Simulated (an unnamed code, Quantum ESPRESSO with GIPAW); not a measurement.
## Solid-state NMR of SiO2 by GIPAW

The task is to compute the NMR parameters of SiO2 site by site.

Method: DFT, PBEsol, plane-wave PAW (pslibrary 1.0.0 recipes), scalar-relativistic, GIPAW; a patched development version of the program, in Quantum ESPRESSO with GIPAW 8.0dev (patched build).

## 1. The structure

The structure is trigonal, space group P3_121 (No. 152). The conventional cell has a = 4.917 Å, b = 4.917 Å, c = 5.407 Å, α = 90.00°, β = 90.00°, γ = 120.00°. Nearest to Si lie 4 O at 1.62 Å. O has 2 Si at 1.62 Å nearest. Farther neighbours and most contacts between anions are not listed. That group holds within 0.01 Å; judged at 0.001 Å it is C2 (No. 5).

As a file:

```cif
data_structure
_symmetry_space_group_name_H-M 'P 1'
_symmetry_Int_Tables_number 1
_cell_length_a 4.9163
_cell_length_b 4.9163
_cell_length_c 5.4070
_cell_angle_alpha 90.000
_cell_angle_beta 90.000
_cell_angle_gamma 60.010
_cell_volume 113.19
loop_
_atom_site_label
_atom_site_type_symbol
_atom_site_fract_x
_atom_site_fract_y
_atom_site_fract_z
_atom_site_occupancy
Si1 Si 0.99982 0.53330 0.83339 1
Si2 Si 0.53316 0.46684 0.50000 1
Si3 Si 0.46670 0.00018 0.16661 1
O4 O 0.72673 0.86175 0.94724 1
O5 O 0.41127 0.72736 0.28098 1
O6 O 0.13825 0.27327 0.05276 1
O7 O 0.58898 0.13850 0.38561 1
O8 O 0.86150 0.41102 0.61439 1
O9 O 0.27264 0.58873 0.71902 1
```

The cell is an entry of the Crystallography Open Database; it need not be the form that is stable at ambient conditions.

This structure had its atoms relaxed beforehand (DFT, PBEsol, plane-wave PAW (pslibrary 1.0.0 recipes), Quantum ESPRESSO with GIPAW), starting from the database entry, since shieldings follow bond lengths closely.

## 2. Ground state

GIPAW is a response on top of the ground state, so the wavefunctions come first. Their errors pass straight into the induced current, hence the tight threshold. No empty states are asked for: the response is solved without them. The mesh has a spacing of 0.39 Å⁻¹ at most. The PAW files were made with ld1.x from the pslibrary 1.0.0 recipes, with GIPAW reconstruction switched on.

scf.in reads:

```
&control
  calculation = 'scf'
  prefix = 'x'
  outdir = './tmp/'
  pseudo_dir = './'
/
&system
  ibrav = 0
  nat = 9
  ntyp = 2
  ecutwfc = 55
  ecutrho = 330
  nbnd = 24
/
&electrons
  conv_thr = 1.0d-10
  mixing_beta = 0.7
  electron_maxstep = 100
/
ATOMIC_SPECIES
  Si 28.085 Si.pbesol-n-kjpaw_psl.1.0.0-gipaw.UPF
  O 15.999 O.pbesol-n-kjpaw_psl.1.0.0-gipaw.UPF
CELL_PARAMETERS angstrom
  4.25738169 -2.45850134 0.00000000
  4.25738169 2.45850134 0.00000000
  0.00000000 0.00000000 5.40700000
ATOMIC_POSITIONS crystal
  Si -0.00018453 0.53330424 0.83339397
  Si 0.53316422 0.46683578 0.50000000
  Si 0.46669576 0.00018453 0.16660603
  O 0.72673233 0.86175207 0.94724236
  O 0.41127008 0.72735891 0.28098086
  O 0.13824793 0.27326767 0.05275764
  O 0.58898135 0.13849824 0.38560833
  O 0.86150176 0.41101865 0.61439167
  O 0.27264109 0.58872992 0.71901914
K_POINTS automatic
  4 4 3 0 0 0
```

Command:

```sh
mpirun -np 4 pw.x -nk 4 -in scf.in > scf.out
```

Log:

```text
using ibrav=0 with symmetry is DISCOURAGED, use correct ibrav instead

     bravais-lattice index     =            0
     lattice parameter (alat)  =       9.2904  a.u.
     unit-cell volume          =     763.8288 (a.u.)^3
     number of atoms/cell      =            9
     number of atomic types    =            2
     number of electrons       =        48.00
     number of Kohn-Sham states=           24
     kinetic-energy cutoff     =      55.0000  Ry
     charge density cutoff     =     330.0000  Ry
     scf convergence threshold =      1.0E-10
     mixing beta               =       0.7000
     number of iterations used =            8  plain     mixing
     Exchange-correlation= SLA-PW-PSX-PSC
                           (   1   4  10   8   0   0   0)
[...]
Si                4.00    28.08500     Si( 1.00)
     O                 6.00    15.99900     O ( 1.00)

      2 Sym. Ops. (no inversion) found
[...]
number of k points=    17
[...]
Dense  grid:    77211 G-vectors     FFT dimensions: (  54,  54,  60)

     Smooth grid:    41997 G-vectors     FFT dimensions: (  45,  45,  50)

     Check: negative core charge=   -0.000003

     Initial potential from superposition of free atoms

     starting charge      47.9984, renormalised to      48.0000
     Starting wfcs are   36 randomized atomic wfcs

     Self-consistent Calculation

     iteration #  1     ecut=    55.00 Ry     beta= 0.70
     Davidson diagonalization with overlap
     ethr =  1.00E-02,  avg # of iterations =  2.0

     total energy              =    -382.85950822 Ry
     estimated scf accuracy    <       2.79474361 Ry

     iteration #  2     ecut=    55.00 Ry     beta= 0.70
     Davidson diagonalization with overlap
     ethr =  5.82E-03,  avg # of iterations =  6.4

     total energy              =    -384.66494929 Ry
     estimated scf accuracy    <       1.10314208 Ry

     iteration #  3     ecut=    55.00 Ry     beta= 0.70
     Davidson diagonalization with overlap
     ethr =  2.30E-03,  avg # of iterations =  2.4

     total energy              =    -384.59976215 Ry
     estimated scf accuracy    <       0.32874390 Ry

[...]
total energy              =    -384.89082986 Ry
[...]
iteration # 28     ecut=    55.00 Ry     beta= 0.70
     Davidson diagonalization with overlap
     ethr =  2.10E-12,  avg # of iterations =  6.6

     total energy              =    -384.89082986 Ry
     estimated scf accuracy    <          5.2E-10 Ry

     iteration # 29     ecut=    55.00 Ry     beta= 0.70
     Davidson diagonalization with overlap
     ethr =  1.08E-12,  avg # of iterations =  1.9

     End of self-consistent calculation
     [one-electron energies left out]

!    total energy              =    -384.89082986 Ry
     total all-electron energy =     -2638.211062 Ry
     estimated scf accuracy    <          8.1E-11 Ry

     The total energy is the sum of the following terms:
     one-electron contribution =     -98.83064648 Ry
     hartree contribution      =      76.53428099 Ry
     xc contribution           =     -63.59261762 Ry
     ewald contribution        =    -140.31855525 Ry
     one-center paw contrib.   =    -158.68329151 Ry

     convergence has been achieved in  29 iterations
[...]
JOB DONE.
```

Run time: 80 s. Hardware: 4 MPI ranks of Arm Neoverse V1, shared host; peak memory 0.68 GiB.

It converged in 29 cycles to an estimated accuracy of 8e-11 Ry, on 17 irreducible k-points.

## 3. GIPAW: job nmr

The job finds the current that a weak uniform field induces (applied as a long wave, q_gipaw) and the field that this current makes at each nucleus. On atoms with p or d valence electrons much of the paramagnetic part arises close to the nucleus, where the PAW partial waves rebuild the true states. pawproj makes the reconstruction use the PAW data sets' own projectors.

nmr.in reads:

```
&inputgipaw
  job = 'nmr'
  prefix = 'x'
  tmp_dir = './tmp/'
  restart_mode = 'from_scratch'
  verbosity = 'low'
  q_gipaw = 0.01
  spline_ps = .true.
  conv_threshold = 1.0d-11
  use_nmr_macroscopic_shape = .false.
  pawproj(1) = .true.
  pawproj(2) = .true.
/
```

Command:

```sh
mpirun -np 4 gipaw.x -in nmr.in > nmr.out
```

Log:

```text
[banner, memory and clock lines left out]
[a note of our patched build left out]

     Parallelizing q-star over 1 images

     IMPORTANT: XC functional enforced from input :
     Exchange-correlation= PBESOL
                           (   1   4  10   8   0   0   0)
     Any further DFT definition will be discarded
     Please, verify this is what you really want

     Check: negative core charge=   -0.000003
[...]
alpha_pv=     38.5510 eV

     spline_ps is .false., expect some extrapolation errors

     q-space interpolation up to    66.00 Rydberg

     GIPAW job: nmr
     NMR macroscopic correction: no
[...]
Computing the magnetic susceptibility     isolve=0    ethr=  0.1000E-10
     Starting from scratch
     k-point #    1 of    17      pool #  1    cpu time:       1.1
[...]
End of magnetic susceptibility calculation

     f-sum rule (1st term):
           -45.2244         -0.0000          0.0000
            -0.0000        -45.2246         -0.0000
             0.0000         -0.0000        -45.2267

     f-sum rule (2nd term):
            -1.0390          0.0000         -0.0000
            -0.0000         -1.0389          0.0000
            -0.0000          0.0000         -1.0369

     f-sum rule (should be   -46.2605):
           -46.2634         -0.0000          0.0000
            -0.0000        -46.2634          0.0000
             0.0000          0.0000        -46.2636

[... susceptibilities left out ...]
     Contributions to the NMR chemical shifts: -------------------------------

     Macroscopic shape contribution in ppm:                    0.00
             0.0000          0.0000          0.0000
             0.0000          0.0000          0.0000
             0.0000          0.0000          0.0000

     Core contribution in ppm:

     Atom  1  Si  pos: (  0.461672  0.266785  0.916585)  core sigma:         836.91
     Atom  2  Si  pos: (  0.865981 -0.033169  0.549911)  core sigma:         836.91
     Atom  3  Si  pos: (  0.404310 -0.233291  0.183237)  core sigma:         836.91
     Atom  4  O   pos: (  1.375598  0.067520  1.041798)  core sigma:         270.50
     Atom  5  O   pos: (  0.986031  0.158069  0.309029)  core sigma:         270.50
     Atom  6  O   pos: (  0.356365  0.067520  0.058024)  core sigma:         270.50
     Atom  7  O   pos: (  0.629984 -0.225276  0.424100)  core sigma:         270.50
     Atom  8  O   pos: (  1.101979 -0.225276  0.675721)  core sigma:         270.50
     Atom  9  O   pos: (  0.745931  0.158069  0.790793)  core sigma:         270.50

     Bare contribution in ppm:

     Atom  1  Si  pos: (  0.461672  0.266785  0.916585)  bare sigma:         -27.60
[...]
Atom  2  Si  pos: (  0.865981 -0.033169  0.549911)  bare sigma:         -27.60
[...]
Atom  3  Si  pos: (  0.404310 -0.233291  0.183237)  bare sigma:         -27.60
[...]
Atom  4  O   pos: (  1.375598  0.067520  1.041798)  bare sigma:          57.13
[...]
Atom  5  O   pos: (  0.986031  0.158069  0.309029)  bare sigma:          57.13
[...]
Atom  6  O   pos: (  0.356365  0.067520  0.058024)  bare sigma:          57.13
[...]
Atom  7  O   pos: (  0.629984 -0.225276  0.424100)  bare sigma:          57.11
[...]
Atom  8  O   pos: (  1.101979 -0.225276  0.675721)  bare sigma:          57.11
[...]
Atom  9  O   pos: (  0.745931  0.158069  0.790793)  bare sigma:          57.13
[...]
Diamagnetic contribution in ppm:

     Atom  1  Si  pos: (  0.461672  0.266785  0.916585)  dia sigma:           1.87
[...]
Atom  2  Si  pos: (  0.865981 -0.033169  0.549911)  dia sigma:           1.87
[...]
Atom  3  Si  pos: (  0.404310 -0.233291  0.183237)  dia sigma:           1.87
[...]
Atom  4  O   pos: (  1.375598  0.067520  1.041798)  dia sigma:          18.46
[...]
Atom  5  O   pos: (  0.986031  0.158069  0.309029)  dia sigma:          18.46
[...]
Atom  6  O   pos: (  0.356365  0.067520  0.058024)  dia sigma:          18.46
[...]
Atom  7  O   pos: (  0.629984 -0.225276  0.424100)  dia sigma:          18.46
[...]
Atom  8  O   pos: (  1.101979 -0.225276  0.675721)  dia sigma:          18.46
[...]
Atom  9  O   pos: (  0.745931  0.158069  0.790793)  dia sigma:          18.46
[...]
Paramagnetic contribution in ppm:

     Atom  1  Si  pos: (  0.461672  0.266785  0.916585)  para sigma:        -384.32
[...]
Atom  2  Si  pos: (  0.865981 -0.033169  0.549911)  para sigma:        -384.28
[...]
Atom  3  Si  pos: (  0.404310 -0.233291  0.183237)  para sigma:        -384.32
[...]
Atom  4  O   pos: (  1.375598  0.067520  1.041798)  para sigma:          60.25
[...]
Atom  5  O   pos: (  0.986031  0.158069  0.309029)  para sigma:          60.26
[...]
Atom  6  O   pos: (  0.356365  0.067520  0.058024)  para sigma:          60.25
[...]
Atom  7  O   pos: (  0.629984 -0.225276  0.424100)  para sigma:          60.21
[...]
Atom  8  O   pos: (  1.101979 -0.225276  0.675721)  para sigma:          60.21
[...]
Atom  9  O   pos: (  0.745931  0.158069  0.790793)  para sigma:          60.26
[...]
Paramagnetic US occ-occ contribution in ppm:

     Atom  1  Si  pos: (  0.461672  0.266785  0.916585)  para_oo sigma:          -3.49
[...]
Atom  2  Si  pos: (  0.865981 -0.033169  0.549911)  para_oo sigma:          -3.49
[...]
Atom  3  Si  pos: (  0.404310 -0.233291  0.183237)  para_oo sigma:          -3.49
[...]
Atom  4  O   pos: (  1.375598  0.067520  1.041798)  para_oo sigma:          -2.16
[...]
Atom  5  O   pos: (  0.986031  0.158069  0.309029)  para_oo sigma:          -2.16
[...]
Atom  6  O   pos: (  0.356365  0.067520  0.058024)  para_oo sigma:          -2.16
[...]
Atom  7  O   pos: (  0.629984 -0.225276  0.424100)  para_oo sigma:          -2.16
[...]
Atom  8  O   pos: (  1.101979 -0.225276  0.675721)  para_oo sigma:          -2.16
[...]
Atom  9  O   pos: (  0.745931  0.158069  0.790793)  para_oo sigma:          -2.16
[...]
Paramagnetic US L_R Q_R contribution in ppm:

     Atom  1  Si  pos: (  0.461672  0.266785  0.916585)  para_lq sigma:           1.98
[...]
Atom  2  Si  pos: (  0.865981 -0.033169  0.549911)  para_lq sigma:           1.98
[...]
Atom  3  Si  pos: (  0.404310 -0.233291  0.183237)  para_lq sigma:           1.98
[...]
Atom  4  O   pos: (  1.375598  0.067520  1.041798)  para_lq sigma:        -202.81
[...]
Atom  5  O   pos: (  0.986031  0.158069  0.309029)  para_lq sigma:        -202.81
[...]
Atom  6  O   pos: (  0.356365  0.067520  0.058024)  para_lq sigma:        -202.81
[...]
Atom  7  O   pos: (  0.629984 -0.225276  0.424100)  para_lq sigma:        -202.80
[...]
Atom  8  O   pos: (  1.101979 -0.225276  0.675721)  para_lq sigma:        -202.80
[...]
Atom  9  O   pos: (  0.745931  0.158069  0.790793)  para_lq sigma:        -202.81
[...]
Total NMR chemical shifts in ppm: ---------------------------------------
     (adopting the Simpson convention for anisotropy and asymmetry)-----------

     Atom  1  Si  pos: (  0.461672  0.266785  0.916585)  Total sigma:         425.35
           426.3810         -0.2355          4.4582
            -0.3020        426.7271         -7.8723
            -7.2745         12.6008        422.9418

     Si      1    anisotropy:     -5.74    eta:    0.5371
[...]
Atom  2  Si  pos: (  0.865981 -0.033169  0.549911)  Total sigma:         425.39
           426.9192          0.0000         -8.9237
             0.0000        426.2577          0.0000
            14.5586         -0.0000        422.9929

     Si      2    anisotropy:     -5.80    eta:    0.5513
[...]
Atom  3  Si  pos: (  0.404310 -0.233291  0.183237)  Total sigma:         425.35
[... its tensor is left out ...]
     Atom  4  O   pos: (  1.375598  0.067520  1.041798)  Total sigma:         201.37
           175.8353         -2.0338         -3.8652
            -0.9061        224.9950         33.3677
            -5.2772         33.1844        203.2821

     O       4    anisotropy:     71.96    eta:    0.1389
[...]
Atom  5  O   pos: (  0.986031  0.158069  0.309029)  Total sigma:         201.38
           211.4241         21.4954        -27.0301
            22.6039        189.4374        -20.0232
           -26.1558        -21.1363        203.2767

     O       5    anisotropy:     72.04    eta:    0.1363
[...]
Atom  6  O   pos: (  0.356365  0.067520  0.058024)  Total sigma:         201.37
[... its tensor is left out ...]
     Atom  7  O   pos: (  0.629984 -0.225276  0.424100)  Total sigma:         201.33
           213.9853         21.0391         30.8784
            19.8994        186.7532         13.2794
            31.3884         11.9839        203.2437

     O       7    anisotropy:     71.94    eta:    0.1381
[...]
Atom  8  O   pos: (  1.101979 -0.225276  0.675721)  Total sigma:         201.33
[... its tensor is left out ...]
     Atom  9  O   pos: (  0.745931  0.158069  0.790793)  Total sigma:         201.38
[... its tensor is left out ...]
```

Wall time 6.9 min (4 MPI ranks); peak memory 0.41 GiB; 28 min of CPU time.

The f-sum rule is met to 0.0031 of 46.3 (0.007 %). Converged shieldings require that this miss be small, but a small miss does not prove them.

From the symmetric part of each tensor, with principal values σ11 ≤ σ22 ≤ σ33: σ_iso is their mean, the span is σ33 − σ11 and the skew 3(σ_iso − σ22)/span. (gipaw.x prints an anisotropy in another convention.)

| site | atom no. | atoms in cell | σ_iso (ppm) | span (ppm) | skew |
| --- | --- | --- | --- | --- | --- |
| Si(1) | 1 | 2 | 425.4 | 6.8 | -0.39 |
| Si(2) | 2 | 1 | 425.4 | 6.9 | -0.38 |
| O(1) | 4 | 2 | 201.4 | 75.3 | 0.82 |
| O(2) | 5 | 2 | 201.4 | 75.3 | 0.83 |
| O(3) | 7 | 2 | 201.3 | 75.3 | 0.82 |

The macroscopic shape term is switched off. For a spherical sample the valence susceptibility of this run would add about 8 ppm to every site, a rough estimate, since the susceptibility converges slowly and lacks part of the PAW terms. Differences within the crystal don't depend on it, but shieldings of different compounds can't be compared to better than a few ppm without it.

In this run the largest span is that of O(2) (site symmetry 1), with principal values 174.1, 180.6 and 249.4 ppm.

How the isotropic values are made up (ppm). The core part is that of the free atom's core; bare is the current of the smooth valence states; the last two are what the PAW spheres add to the diamagnetic and the paramagnetic current:

| site | core | bare | reconstruction, dia | reconstruction, para |
| --- | --- | --- | --- | --- |
| Si(1) | 836.9 | -27.6 | 1.9 | -385.8 |
| Si(2) | 836.9 | -27.6 | 1.9 | -385.8 |
| O(1) | 270.5 | 57.1 | 18.5 | -144.7 |
| O(2) | 270.5 | 57.1 | 18.5 | -144.7 |
| O(3) | 270.5 | 57.1 | 18.5 | -144.7 |

(Part 1 of 2 ends here.)

[Banner, clock, file and message-heading lines were taken out of the pw.x and gipaw.x logs.]

[Logs are printed without paths, hosts, clocks, repeated set-up lines and the standing remarks that a program may print on its own settings, such as how far it seeks lower states.]

[Hosts, paths, dates, database ids (printed as entryN), source tags and the programs' standing remarks are cut or masked in the printed files.]

[Where no reference line passes its bar on scatter, no shift is given, so a measured shift of this compound may stand uncompared.]
